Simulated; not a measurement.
# Cost against accuracy in the optics of SiC (Moissanite 3C), part 2 of 2

Aim: to see which settings the spectrum of SiC (Moissanite 3C) depends on, and what each costs.

DFT, PBE, plane-wave PAW, default files, scalar-relativistic, independent-particle optical response without local fields.

So far. Step 4 (Hybrid HSE06): Against “base functional on a coarse mesh, 9×9×9”: ε∞ goes from 7.25 to 5.98 and the least direct gap goes from 4.62 to 5.80 eV, at 148 times that run's time. Step 5 (Functional LDA): ε∞ goes from 7.19 to 7.30, the least direct gap goes from 4.55 to 4.51 eV, the onset goes from 4.55 to 4.51 eV and the main peak goes from 6.87 to 6.81 eV, at about the same cost.

In doubt: masses and optical values from hybrid runs of this build are listed as unsure, which bears on optical spectra.

**6. Functional r2SCAN (continued)**

Level of this step: DFT, r2SCAN, plane-wave PAW, default files, scalar-relativistic, independent-particle optical response without local fields.

The Im ε has structure finer than the step of the table below, so its rows give means over 0.5 eV, whole bins alone (the curve runs from 0 to 20 eV). Peaks (eV: height): base run 6.85: 27.4, 8.15: 16.9; functional r2SCAN 7.50: 25.0, 8.75: 16.2.

The runs together. Im ε against photon energy; means over each step:

| photon energy (eV) | base run | functional r2SCAN |
| --- | --- | --- |
| 4.0 | 0 | 0 |
| 4.5 | 0.565 | 0 |
| 5.0 | 3.15 | 0.494 |
| 5.5 | 6.17 | 2.76 |
| 6.0 | 10.6 | 5.31 |
| 6.5 | 19.2 | 9.17 |
| 7.0 | 23.1 | 15.5 |
| 7.5 | 9.61 | 23.2 |
| 8.0 | 12.7 | 10.5 |
| 8.5 | 14.3 | 10.5 |
| 9.0 | 9.91 | 14.5 |
| 9.5 | 7.68 | 10.2 |
| 10.0 | 5.88 | 7.92 |
| 10.5 | 4.47 | 6.21 |
| 11.0 | 3.58 | 4.77 |
| 11.5 | 2.84 | 3.76 |
| 12.0 | 2.79 | 3.10 |
| 12.5 | 2.28 | 2.77 |
| 13.0 | 1.93 | 2.49 |
| 13.5 | 1.57 | 2.05 |
| 14.0 | 1.43 | 1.73 |
| 14.5 | 1.31 | 1.49 |
| 15.0 | 1.17 | 1.37 |
| 15.5 | 1.01 | 1.22 |
| 16.0 | 0.782 | 1.10 |
| 16.5 | 0.614 | 0.942 |
| 17.0 | 0.526 | 0.747 |
| 17.5 | 0.480 | 0.589 |
| 18.0 | 0.440 | 0.513 |
| 18.5 | 0.411 | 0.467 |
| 19.0 | 0.331 | 0.429 |
| 19.5 | 0.266 | 0.396 |

ε∞ goes from 7.19 to 6.54, the least direct gap goes from 4.55 to 5.05 eV, the onset goes from 4.55 to 5.05 eV and the main peak goes from 6.87 to 7.48 eV, at 1.5 times the base run's time.

**7. Static response with local fields, r2SCAN**

A static field by perturbation theory: the induced potential is included, and the Born charges come with it.

This step: DFT, r2SCAN, plane-wave PAW, default files, scalar-relativistic, static field response by perturbation theory with local fields.

input.yaml

```yaml
crystal:
  lattice:
    - [0.0, 2.179, 2.179]
    - [2.179, 0.0, 2.179]
    - [2.179, 2.179, 0.0]
  atoms:
    - { symbol: Si, position: [0.0, 0.0, 0.0] }
    - { symbol: C, position: [0.75, 0.75, 0.75] }
kpoints:
  mp_grid: { grid: [9, 9, 9] }
scf:
  occupations: { method: fixed }
hamiltonian:
  xc: r2scan
  pseudopotentials: { kind: paw }
dielectric: {}
```

On the command line:

```sh
> dft run input.yaml --threads 4 --pin off --max-ram 8192MiB --backend cpu --events-out ev --progress --plain --runs-dir out
```

Numbers of over 12 decimals in the logs are rounded to 6 here.

Log:

```text
[...]
Crystal: 2 atoms, lattice volume = 20.692 Å³
Basis set: ecut = 500 eV, 531 PW (Γ), exchange–correlation on 96×96×96 points (64 copies of the dense FFT grid, shifted against one another)
Bands: 8, of which v1, the nominal top of the filled ones, is band 4 counted from 1 (3 counted from 0)
[...]
k-points: 125 of 729 (irreducible under 4 space group operations, time reversal used)
[...]
SCF 1 converged in 8 iterations: F = -891.333666 eV  dr2 = 7.65e-11
[...]
DFPT response loops at Γ: preconditioner auto → none (the input reference at scf.mixing.eps_inf says where Resta's filter doesn't serve); β = 0.50; Broyden in place of MSR1
[...]
Bands: 5, of which v1, the nominal top of the filled ones, is band 4 counted from 1 (3 counted from 0)
k-points: 110 of 1000 (irreducible under 6 space group operations, time reversal used)
[...]
SCF 1 converged in 2 iterations: F = -891.332750 eV  dr2 = 6.43e-8
[...]
SCF converged after 8 iterations
Free energy (F): -891.333666 eV
[...]
Fermi energy:    9.361512 eV
[...]
ε∞ (high-frequency dielectric tensor):
[...]
solved inside a basis spanned on kpoints, on 10×10×10 k-points, its susceptibility summed on 14×14×14: ε∞ is read to err by 1.7e-2, Z* by 8.7e-3 e (field_mesh: kpoints solves on kpoints); Z* is corrected for what the basis lacks
```

Run time: 8.1 s. Hardware: 4 threads of Intel Xeon Platinum 8488C (Sapphire Rapids), shared host; peak memory 0.6 GiB; 29 s of CPU time.

This step gave:

```
electronic dielectric constant ε∞, mean over x, y and z (by symmetry where fewer were run) : 6.524
```

ε∞ with local fields:

```
6.52 0.00 0.00
0.00 6.52 0.00
0.00 0.00 6.52
```

Diagonal elements. Born, by row:

| atom | Z*xx (e) | Z*yy (e) | Z*zz (e) |
| --- | --- | --- | --- |
| Si1 | 2.719 | 2.719 | 2.719 |
| C2 | -2.719 | -2.719 | -2.719 |

The ε∞ with local fields is isotropic, 6.52.

**8. The ladder**

Missteps, static runs and runs along another axis are left out of this table.

Times are for 4 threads of Intel Xeon Platinum 8488C (Sapphire Rapids), shared host. The series side by side:

| no. | run | electronic dielectric constant ε∞, mean over x, y and z (by symmetry where fewer were run) | least direct gap on the mesh (eV) | time | memory (GiB) |
| --- | --- | --- | --- | --- | --- |
| 1 | spectrum | 7.195 | 4.545 | 1.9 s | 0.49 |
| 2 | base functional on a coarse mesh, 9×9×9 (k not converged) | 7.248 | 4.624 | 0.83 s | 0.30 |
| 3 | hybrid HSE06 (k not converged) | 5.982 | 5.803 | 2 min | 0.89 |
| 4 | functional LDA | 7.297 | 4.510 | 1.9 s | 0.51 |
| 5 | functional r2SCAN | 6.539 | 5.046 | 2.8 s | 0.56 |

**9. Results**

| Quantity | Value |
| --- | --- |
| electronic dielectric constant ε∞, mean over x, y and z (by symmetry where fewer were run) (independent particles) | 7.19 |
| absorption onset, first axis (α over 10⁴ cm⁻¹, or the direct gap if that lies higher) | 4.55 eV |
| main peak of Im epsilon, first axis | 6.87 eV |
| electronic dielectric constant ε∞, mean over x, y and z (by symmetry where fewer were run) (static response with local fields, r2SCAN) | 6.52 |

In words: ε∞ moves most in “hybrid HSE06, against base functional on a coarse mesh, 9×9×9” (-17 %), “functional r2SCAN” (-9 %) and “functional LDA” (+1 %). Lines 0.1 eV wide carry a tail of absorption under the direct gap, past the threshold already at 4.48 eV. Across the runs of step 8 the electronic dielectric constant ε∞, mean over x, y and z (by symmetry where fewer were run) runs from 5.98 (hybrid HSE06 (k not converged)) to 7.30 (functional LDA), while the wall time spans a factor of 148. In the base spectrum excitons and phonon-assisted transitions are missing, and so are local fields; PBE gaps are as a rule too small, which pulls the onset down and ε∞ up. In the base run ε includes the program's bounded estimate of what the bands above those summed add.

Calculation against experiment:

| quantity | measured | PBE, no local fields | LDA, no local fields | r2SCAN, no local fields | r2SCAN, local fields |
| --- | --- | --- | --- | --- | --- |
| ε∞ (mean of the tensor) | 6.49 | 7.19 (+10.9 %) | 7.30 (+12.4 %) | 6.54 (+0.8 %) | 6.52 (+0.5 %) |

Cost of the run behind each value, in core time: PBE, no local fields 7.7 s, LDA, no local fields 7.8 s, r2SCAN, no local fields 11 s, r2SCAN, local fields 32 s.

Measured values from arxiv:astro-ph/9903031 (1999).

**Verdict.** The ε∞ is off by +10.9 % at PBE, no local fields. Of the levels listed, nearest comes r2SCAN, local fields (+0.5 %). No cell relaxation is part of this session. Limits of convergence are named above.

[Logs are printed without paths, hosts, clocks, repeated set-up lines and the standing remarks that a program may print on its own settings, such as how far it seeks lower states.]

[Hosts, paths, dates, database ids (printed as entryN), source tags and the programs' standing remarks are cut or masked in the printed files.]
